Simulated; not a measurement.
# TlBr (Pm-3m): converging a phonon calculation, part 2 of 4

How do the frequencies of TlBr (Pm-3m) move with q mesh, k mesh and cutoff?

DFT PBE, scalar-relativistic, plane waves, PAW; PAW set soft_1.

So far, highest frequency on the path or at a solved wavevector (cm⁻¹): step 3 (the dispersion) 99.6; step 4 (q mesh 2×2×2) 99.3; step 5 (q mesh 3×3×3) 99.4. The relaxed cell has a = 4.052 Å (conventional setting).

## 7. The series together

Times are for 4 threads of Arm Neoverse V1, shared host. The series side by side:

```
no.  q mesh    k-mesh  lowest frequency on the path (cm⁻¹)     time  memory (GiB)
  1   2×2×2  12×12×12                               -9.319     62 s          0.95
  2   3×3×3  12×12×12                               -9.283  2.4 min           2.0
  3   6×6×6  12×12×12                               -9.319   18 min           3.1
```

The phonon density of states has structure finer than the step of the table below, so its rows give means over 2.5 cm⁻¹, whole bins alone (the curve runs from -9.5 to 99.5 cm⁻¹). Peaks (cm⁻¹: height): 2×2×2, 12×12×12 9.50: 0.0966, 39.50: 0.176, 53.50: 0.108, 72.50: 0.0739; 3×3×3, 12×12×12 9.50: 0.0865, 38.50: 0.191, 46.50: 0.109, 71.50: 0.0723; 6×6×6, 12×12×12 9.50: 0.0959, 37.50: 0.198, 46.50: 0.110, 71.50: 0.0787.

The runs together. Table of phonon density of states by wavenumber; means over each step; values in 1/cm⁻¹/cell:

```
wavenumber (cm⁻¹)  2×2×2, 12×12×12  3×3×3, 12×12×12  6×6×6, 12×12×12
             -7.5          0.00444          0.00336          0.00471
             -5.0          0.00709          0.00603          0.00655
             -2.5          0.00652          0.00664          0.00630
              0.0          0.00733          0.00777          0.00720
              2.5           0.0100           0.0101          0.00896
              5.0           0.0182           0.0168           0.0166
              7.5           0.0508           0.0475           0.0500
             10.0           0.0832           0.0809           0.0843
             12.5           0.0632           0.0646           0.0626
             15.0           0.0564           0.0563           0.0610
             17.5           0.0550           0.0606           0.0582
             20.0           0.0584           0.0601           0.0629
             22.5           0.0598           0.0671           0.0647
             25.0           0.0687           0.0715           0.0716
             27.5           0.0776           0.0844           0.0788
             30.0           0.0984           0.0989           0.0945
             32.5            0.119            0.116            0.109
             35.0            0.142            0.144            0.155
             37.5            0.153            0.175            0.186
             40.0            0.162            0.138            0.121
             42.5            0.117           0.0700           0.0642
             45.0           0.0957           0.0923           0.0942
             47.5           0.0690            0.102           0.0995
             50.0           0.0415           0.0713           0.0714
             52.5           0.0708           0.0662           0.0657
             55.0           0.0933           0.0672           0.0715
             57.5           0.0757           0.0571           0.0589
             60.0           0.0458           0.0417           0.0431
             62.5           0.0353           0.0347           0.0361
             65.0           0.0335           0.0332           0.0344
             67.5           0.0354           0.0347           0.0370
             70.0           0.0471           0.0524           0.0574
             72.5           0.0651           0.0674           0.0674
             75.0           0.0435           0.0495           0.0477
             77.5           0.0319           0.0378           0.0354
             80.0           0.0250           0.0282           0.0261
             82.5           0.0241           0.0229           0.0254
             85.0           0.0238           0.0228           0.0257
             87.5           0.0244           0.0232           0.0255
             90.0           0.0243           0.0236           0.0257
             92.5           0.0253           0.0252           0.0252
             95.0           0.0259           0.0272           0.0258
             97.5           0.0217           0.0281           0.0228
```

The partial phonon density of states, Br has structure finer than the step of the table below, so its rows give means over 5 cm⁻¹, whole bins alone (the curve runs from -19.1 to 112 cm⁻¹). Peaks (cm⁻¹: height): 2×2×2, 12×12×12 40.4: 0.0785, 56.1: 0.0655, 71.0: 0.0533; 3×3×3, 12×12×12 38.7: 0.0810, 71.8: 0.0587; 6×6×6, 12×12×12 37.1: 0.0809, 71.8: 0.0624.

The runs together, line Br. Partial phonon density of states, Br against wavenumber; means over each step; values in 1/cm⁻¹/cell:

```
wavenumber (cm⁻¹)  2×2×2, 12×12×12  3×3×3, 12×12×12  6×6×6, 12×12×12
               -5           5.5e-6           5.4e-6           5.4e-6
                0           8.2e-5           8.0e-5           7.6e-5
                5           4.0e-4           4.6e-4           3.8e-4
               10           9.0e-4           9.4e-4           7.7e-4
               15          0.00116          0.00105           8.8e-4
               20          0.00294          0.00320          0.00281
               25          0.00927          0.00983          0.00952
               30           0.0269           0.0277           0.0270
               35           0.0532           0.0618           0.0650
               40           0.0723           0.0703           0.0661
               45           0.0523           0.0464           0.0457
               50           0.0473           0.0498           0.0474
               55           0.0611           0.0463           0.0492
               60           0.0485           0.0413           0.0419
               65           0.0347           0.0354           0.0372
               70           0.0486           0.0512           0.0536
               75           0.0440           0.0485           0.0472
               80           0.0251           0.0292           0.0293
               85           0.0226           0.0221           0.0237
               90           0.0211           0.0213           0.0227
               95           0.0203           0.0227           0.0211
              100          0.00715          0.00993          0.00810
              105           1.5e-4           2.8e-4           2.3e-4
```

## 8. Another k mesh, k-mesh 4×4×4, q mesh 2×2×2

The k mesh is changed to 4×4×4 on a small fixed q mesh, to find the coarsest that serves.

input.yaml

```yaml
crystal:
  lattice:
    - [4.0524832478, 0.0, 0.0]
    - [0.0, 4.0524832478, 0.0]
    - [0.0, 0.0, 4.0524832478]
  atoms:
    - { symbol: Tl, position: [0.0, 0.0, 0.0] }
    - { symbol: Br, position: [0.5, 0.5, 0.5] }
kpoints:
  mp_grid: { grid: [4, 4, 4] }
hamiltonian:
  xc: pbe
  pseudopotentials: { kind: paw, paw: { folder: soft_1 } }
scf:
  occupations: { method: fixed }
output:
  eigenvalues: true
phonons:
  method: dfpt
  dielectric: true
  rigid_motions: translations
  qmesh: [2, 2, 2]
  temperatures: { t_max: 1000, t_step: 50 }
  qpath:
    path:
      - [[0.0, 0.0, 0.0], [0.0, 0.5, 0.0], [0.5, 0.5, 0.0], [0.0, 0.0, 0.0], [0.5, 0.5, 0.5], [0.0, 0.5, 0.0]]
      - [[0.5, 0.5, 0.5], [0.5, 0.5, 0.0]]
    npoints: 10
```

Command:

```
$ dft run input.yaml --threads 4 --pin off --max-ram 10240MiB --backend cpu --events-out ev --progress --plain --runs-dir out
```

Numbers of over 12 decimals in the logs are rounded to 6 here.

The program printed:

```text
[...]
Crystal: 2 atoms, lattice volume = 66.552 Å³
Basis set: ecut = 420 eV, 1309 PW (Γ), exchange–correlation on 60×60×60 points (8 copies of the dense FFT grid, shifted against one another)
Bands: 14, of which v1, the nominal top of the filled ones, is band 10 counted from 1 (9 counted from 0)
Symmetry: 48 space group operations
k-points: 18 of 64 (irreducible under 8 space group operations, time reversal used)
[...]
SCF iter   1: F=—  HF=-14231.552711 eV  |F-HF|=—  |Δ(HF+E_count)|=         —  Δρ=2.89e-2  dr2=1.01e0  ethr=3.10e-3  ⟨swp⟩=4.0  Hψ=1125  notcnv=0  defer=19
[...]
SCF iter   9: F=-14231.183211 eV  HF=-14231.183211 eV  |F-HF|=3.64e-12  |Δ(HF+E_count)|=  2.07e-10  Δρ=6.10e-8  dr2=1.98e-12  ethr=1.00e-12  ⟨swp⟩=7.9  Hψ=1597  notcnv=0
SCF 1 converged in 9 iterations: F = -14231.183211 eV  dr2 = 1.98e-12
[...]
DFPT response loops at Γ: preconditioner auto → none (the input reference at scf.mixing.eps_inf says where Resta's filter doesn't serve); β = 0.50; Broyden in place of MSR1
── the response to a field inside a basis, on 6×6×6 k-points: an SCF that follows is theirs, and a resumed run solves both again ──
Bands: 11, of which v1, the nominal top of the filled ones, is band 10 counted from 1 (9 counted from 0)
k-points: 10 of 216
[...]
Eigensolver: Dense (10 Hₖ)
SCF iter   1: F=—  HF=-14231.191752 eV  |F-HF|=—  |Δ(HF+E_count)|=         —  Δρ=3.09e-4  dr2=1.56e-4  ethr=1.00e-1
[...]
SCF iter   4: F=-14231.191708 eV  HF=-14231.191708 eV  |F-HF|=2.04e-8  |Δ(HF+E_count)|=   4.08e-7  Δρ=4.92e-6  dr2=1.50e-8  ethr=6.00e-9
SCF 1 converged in 4 iterations: F = -14231.191708 eV  dr2 = 1.50e-8
[...]
WARN: field response: ε∞ stands inside a basis, on 6×6×6 points; the force constants stand on the 4×4×4 k-mesh, whose period is 9.29 times the interband length at k = (0.0000, 0.0000, -0.5000), direct gap 1.993 eV, under 14: take them and everything formed from them as unconverged, and compare with a denser kpoints.mp_grid
[...]
SCF converged after 9 iterations
Free energy (F): -14231.183211 eV
[...]
Internal energy: -14231.183211 eV  (E = F + TS)
E sigma→0 (E₀):  -14231.183211 eV
Fermi energy:    4.539344 eV
[...]
--- Band table (eV; the first three rows and the last of 18) ---
  k-point 0: bands = [... 6 lower, 0.0091, 3.4701, 3.4701, 3.4701, 11.5822, 11.5822, 11.5822, 11.6934]
  k-point 1: bands = [... 6 lower, -0.3407, 3.6807, 3.6807, 3.7677, 8.5980, 10.9440, 10.9440, 12.0783]
  k-point 2: bands = [... 6 lower, -0.6899, 3.9153, 3.9153, 4.5393, 6.5323, 10.3116, 10.3116, 12.7385]
  k-point 17: bands = [... 6 lower, 1.7541, 2.8848, 2.8848, 2.8848, 6.8892, 6.8892, 6.8892, 17.0427]
--- Phonons (Γ-DFPT): 2 representative perturbations + reference, on 18 of 64 k-points (Σ response iterations 6) ---
  k mesh reduced under 8 symmetry operations, with k and −k counted as one. Each operation leaves every solved perturbation unchanged. A smaller set is not considered because the run solves the response to a homogeneous field
  ASR residual: 4.604e-5 → 0.000e0 eV/Å²; symmetrization residual: 3.409e-5 eV/Å²
  ASR residual per site (eV/Å²): 7.81e-6 4.60e-5
  Γ frequencies (cm⁻¹): 0.00 0.00 0.00 10.80 10.80 10.80
  ε∞ (high-frequency dielectric tensor):
        5.686010     0.000000     0.000000
        0.000000     5.686010     0.000000
        0.000000     0.000000     5.686010
  ε⁰ (static dielectric tensor: ions relaxed, cell fixed):
      470.998520    -0.000000     0.000000
       -0.000000   470.998520    -0.000000
        0.000000    -0.000000   470.998520
  ε⁰ − ε∞ (ionic part):
      465.312510    -0.000000     0.000000
       -0.000000   465.312510    -0.000000
        0.000000    -0.000000   465.312510
  softest optical mode at Γ: 10.80 cm⁻¹; the repairs (sum rule, projections) moved no ω² at Γ by more than (0.92 cm⁻¹)²
  Born effective charges Z* (e; rows j = field, columns β = displacement):
    site 0:
         2.05392   -0.00000    0.00000
        -0.00000    2.05392    0.00000
         0.00000    0.00000    2.05392
    site 1:
        -2.05392    0.00000    0.00000
         0.00000   -2.05392    0.00000
         0.00000    0.00000   -2.05392
  Z* charge neutrality: 6.989e-3 e pre-enforcement
  solved inside a basis spanned on kpoints, on 6×6×6 k-points, its susceptibility summed on 8×8×8: ε∞ is read to err by 2.3e-2, Z* by 1.9e-2 e (field_mesh: kpoints solves on kpoints); Z* is corrected for what the basis lacks
  optical modes at Γ without the LO–TO term, one row a degenerate level:
      ω (cm⁻¹)  modes    IR ((D/Å)²/amu)
         10.80      3             5.0827
  optical modes at Γ + LO–TO along q̂ = [1.0000, 0.0000, 0.0000]:
      ω (cm⁻¹)  modes    IR ((D/Å)²/amu)
         10.80      2             3.3885
         98.31      1             1.6942
  optical modes at Γ + LO–TO along q̂ = [0.0000, 1.0000, 0.0000]:
      ω (cm⁻¹)  modes    IR ((D/Å)²/amu)
         10.80      2             3.3885
         98.31      1             1.6942
  optical modes at Γ + LO–TO along q̂ = [0.0000, 0.0000, 1.0000]:
      ω (cm⁻¹)  modes    IR ((D/Å)²/amu)
         10.80      2             3.3885
         98.31      1             1.6942
--- Phonons (arbitrary-q DFPT): 4 irreducible q on the 2×2×2 mesh ---
[...]
interpolated dispersion: 63 rows × 6 modes
[...]
```

Wall time 14 s (4 threads of Arm Neoverse V1, shared host); peak memory 0.47 GiB; 48 s of CPU time.

The run finished; it serves as a test, and its numbers are not taken as the result.

## 9. Another k mesh, k-mesh 6×6×6, q mesh 2×2×2

The k mesh is changed to 6×6×6 on a small fixed q mesh, to find the coarsest that serves.

input.yaml, as its differences from that of step 8:

```diff
@@ -9,3 +9,3 @@
 kpoints:
-  mp_grid: { grid: [4, 4, 4] }
+  mp_grid: { grid: [6, 6, 6] }
 hamiltonian:
```

The program printed:

```text
[...]
Crystal: 2 atoms, lattice volume = 66.552 Å³
Basis set: ecut = 420 eV, 1309 PW (Γ), exchange–correlation on 60×60×60 points (8 copies of the dense FFT grid, shifted against one another)
Bands: 14, of which v1, the nominal top of the filled ones, is band 10 counted from 1 (9 counted from 0)
Symmetry: 48 space group operations
k-points: 40 of 216 (irreducible under 8 space group operations, time reversal used)
[...]
SCF iter   1: F=—  HF=-14231.570232 eV  |F-HF|=—  |Δ(HF+E_count)|=         —  Δρ=2.91e-2  dr2=1.03e0  ethr=3.10e-3  ⟨swp⟩=4.0  Hψ=2500  notcnv=0  defer=47
[...]
SCF iter   9: F=-14231.192369 eV  HF=-14231.192369 eV  |F-HF|=1.46e-11  |Δ(HF+E_count)|=  2.22e-10  Δρ=5.92e-8  dr2=1.85e-12  ethr=1.00e-12  ⟨swp⟩=8.0  Hψ=3494  notcnv=0
SCF 1 converged in 9 iterations: F = -14231.192369 eV  dr2 = 1.85e-12
[...]
Bands: 11, of which v1, the nominal top of the filled ones, is band 10 counted from 1 (9 counted from 0)
k-points: 10 of 216
[...]
Eigensolver: Dense (10 Hₖ)
SCF iter   1: F=—  HF=-14231.191668 eV  |F-HF|=—  |Δ(HF+E_count)|=         —  Δρ=5.58e-5  dr2=1.59e-6  ethr=1.00e-1
[...]
SCF iter   3: F=-14231.191670 eV  HF=-14231.191670 eV  |F-HF|=1.59e-8  |Δ(HF+E_count)|=   6.81e-7  Δρ=5.05e-6  dr2=1.10e-8  ethr=1.50e-9
SCF 1 converged in 3 iterations: F = -14231.191670 eV  dr2 = 1.10e-8
[...]
SCF converged after 9 iterations
Free energy (F): -14231.192369 eV
[...]
Internal energy: -14231.192369 eV  (E = F + TS)
E sigma→0 (E₀):  -14231.192369 eV
Fermi energy:    4.532323 eV
[...]
--- Band table (eV; the first three rows and the last of 40) ---
  k-point 0: bands = [... 6 lower, 0.0107, 3.4602, 3.4602, 3.4602, 11.5824, 11.5824, 11.5824, 11.6896]
  k-point 1: bands = [... 6 lower, -0.1641, 3.5627, 3.5627, 3.5776, 9.6841, 11.2633, 11.2633, 11.8646]
  k-point 2: bands = [... 6 lower, -0.5157, 3.7838, 3.7838, 4.0379, 7.6151, 10.6276, 10.6276, 12.3417]
  k-point 39: bands = [... 6 lower, 1.7581, 2.8751, 2.8751, 2.8751, 6.8895, 6.8895, 6.8895, 17.0364]
[...]
ASR residual: 4.782e-5 → 0.000e0 eV/Å²; symmetrization residual: 3.909e-5 eV/Å²
  ASR residual per site (eV/Å²): 1.86e-5 4.78e-5
  Γ frequencies (cm⁻¹): 0.00 0.00 0.00 17.19 17.19 17.19
  ε∞ (high-frequency dielectric tensor):
        5.688941     0.000000     0.000000
        0.000000     5.688941     0.000000
        0.000000     0.000000     5.688941
  ε⁰ (static dielectric tensor: ions relaxed, cell fixed):
      189.478305    -0.000000     0.000000
       -0.000000   189.478305     0.000000
        0.000000     0.000000   189.478305
  ε⁰ − ε∞ (ionic part):
      183.789364    -0.000000     0.000000
       -0.000000   183.789364     0.000000
        0.000000     0.000000   183.789364
[...]
Born effective charges Z* (e; rows j = field, columns β = displacement):
    site 0:
         2.05402   -0.00000    0.00000
        -0.00000    2.05402    0.00000
         0.00000    0.00000    2.05402
    site 1:
        -2.05402    0.00000    0.00000
         0.00000   -2.05402    0.00000
         0.00000    0.00000   -2.05402
  Z* charge neutrality: 6.552e-3 e pre-enforcement
[...]
optical modes at Γ without the LO–TO term, one row a degenerate level:
      ω (cm⁻¹)  modes    IR ((D/Å)²/amu)
         17.19      3             5.0832
  optical modes at Γ + LO–TO along q̂ = [1.0000, 0.0000, 0.0000]:
      ω (cm⁻¹)  modes    IR ((D/Å)²/amu)
         17.19      2             3.3888
         99.20      1             1.6944
  optical modes at Γ + LO–TO along q̂ = [0.0000, 1.0000, 0.0000]:
      ω (cm⁻¹)  modes    IR ((D/Å)²/amu)
         17.19      2             3.3888
         99.20      1             1.6944
  optical modes at Γ + LO–TO along q̂ = [0.0000, 0.0000, 1.0000]:
      ω (cm⁻¹)  modes    IR ((D/Å)²/amu)
         17.19      2             3.3888
         99.20      1             1.6944
--- Phonons (arbitrary-q DFPT): 4 irreducible q on the 2×2×2 mesh ---
[...]
interpolated dispersion: 63 rows × 6 modes
[...]
```

Run time: 21 s. Hardware: 4 threads; peak memory 0.5 GiB; 78 s of CPU time.

The run finished; it serves as a test, and its numbers are not taken as the result.

## 10. Another k mesh, k-mesh 8×8×8, q mesh 2×2×2

The k mesh is changed to 8×8×8 on a small fixed q mesh, to find the coarsest that serves.

input.yaml, as its differences from that of step 9:

```diff
@@ -9,3 +9,3 @@
 kpoints:
-  mp_grid: { grid: [6, 6, 6] }
+  mp_grid: { grid: [8, 8, 8] }
 hamiltonian:
```

The program printed:

```text
[...]
Crystal: 2 atoms, lattice volume = 66.552 Å³
Basis set: ecut = 420 eV, 1309 PW (Γ), exchange–correlation on 60×60×60 points (8 copies of the dense FFT grid, shifted against one another)
Bands: 14, of which v1, the nominal top of the filled ones, is band 10 counted from 1 (9 counted from 0)
Symmetry: 48 space group operations
k-points: 75 of 512 (irreducible under 8 space group operations, time reversal used)
[...]
optical modes at Γ + LO–TO along q̂ = [0.0000, 1.0000, 0.0000]:
      ω (cm⁻¹)  modes    IR ((D/Å)²/amu)
         17.58      2             3.3943
         99.31      1             1.6971
  optical modes at Γ + LO–TO along q̂ = [0.0000, 0.0000, 1.0000]:
      ω (cm⁻¹)  modes    IR ((D/Å)²/amu)
         17.58      2             3.3943
         99.31      1             1.6971
--- Phonons (arbitrary-q DFPT): 4 irreducible q on the 2×2×2 mesh ---
[...]
interpolated dispersion: 63 rows × 6 modes
[...]
[key lines of the parts left out:]
SCF converged after 9 iterations
Free energy (F): -14231.192768 eV
Fermi energy:    4.531863 eV
```

Elapsed: 35 s, on 4 threads; peak memory 0.6 GiB.

Frequencies (cm⁻¹) solved at each irreducible wavevector; negative means imaginary. Frequencies by wavevector, by row:

```
q in reciprocal lattice units  star  mode 1  mode 2  mode 3  mode 4  mode 5  mode 6
                        0 0 0     1       0       0       0    17.6    17.6    17.6
                     0 0 -0.5     3     9.4     9.4    42.3    42.3    60.5    97.9
                  0 -0.5 -0.5     3    -9.3    24.4    35.8    35.8      57      57
               -0.5 -0.5 -0.5     1      36      36      36      79      79      79
```

The highest optical mode at the zone centre (no LO-TO term) is 17.6 cm⁻¹, -0.1 cm⁻¹ against the base run.

The log warns of the k mesh: “the force constants stand on the 8×8×8 k-mesh, whose period is 13.28 times the interband length at k = (0.0000, 0.0000, -0.5000), direct gap 1.999 eV, under 14: take them and everything formed from them as unconverged”.

## 11. Another k mesh, q mesh 2×2×2

The k mesh is changed to 12×12×12 on a small fixed q mesh, to find the coarsest that serves.

input.yaml, as its differences from that of step 10:

```diff
@@ -9,3 +9,3 @@
 kpoints:
-  mp_grid: { grid: [8, 8, 8] }
+  mp_grid: { grid: [12, 12, 12] }
 hamiltonian:
```

The program printed:

```text
[...]
Crystal: 2 atoms, lattice volume = 66.552 Å³
Basis set: ecut = 420 eV, 1309 PW (Γ), exchange–correlation on 60×60×60 points (8 copies of the dense FFT grid, shifted against one another)
Bands: 14, of which v1, the nominal top of the filled ones, is band 10 counted from 1 (9 counted from 0)
Symmetry: 48 space group operations
k-points: 196 of 1728 (irreducible under 8 space group operations, time reversal used)
[...]
optical modes at Γ + LO–TO along q̂ = [0.0000, 1.0000, 0.0000]:
      ω (cm⁻¹)  modes    IR ((D/Å)²/amu)
         17.63      2             3.3944
         99.31      1             1.6972
  optical modes at Γ + LO–TO along q̂ = [0.0000, 0.0000, 1.0000]:
      ω (cm⁻¹)  modes    IR ((D/Å)²/amu)
         17.63      2             3.3944
         99.31      1             1.6972
--- Phonons (arbitrary-q DFPT): 4 irreducible q on the 2×2×2 mesh ---
[...]
interpolated dispersion: 63 rows × 6 modes
[...]
[key lines of the parts left out:]
SCF converged after 9 iterations
Free energy (F): -14231.192798 eV
Fermi energy:    4.531813 eV
```

Elapsed: 80 s, on 4 threads; peak memory 0.96 GiB; 5.2 min of CPU time.

Frequencies (cm⁻¹) solved at each irreducible wavevector; negative means imaginary. Frequencies by wavevector, by row:

```
q in reciprocal lattice units  star  mode 1  mode 2  mode 3  mode 4  mode 5  mode 6
                        0 0 0     1       0       0       0    17.6    17.6    17.6
                     0 0 -0.5     3     9.4     9.4    42.3    42.3    60.5    97.9
                  0 -0.5 -0.5     3    -9.3    24.4    35.8    35.8    57.1    57.1
               -0.5 -0.5 -0.5     1      36      36      36      79      79      79
```

The highest optical mode at the zone centre (no LO-TO term) is 17.6 cm⁻¹, +0.0 cm⁻¹ against the base run.

(Continued in part 3 of 4.)

[Logs are printed without paths, hosts, clocks, repeated set-up lines and the standing remarks that a program may print on its own settings, such as how far it seeks lower states.]

[Hosts, paths, dates, database ids (printed as entryN), source tags and the programs' standing remarks are cut or masked in the printed files.]
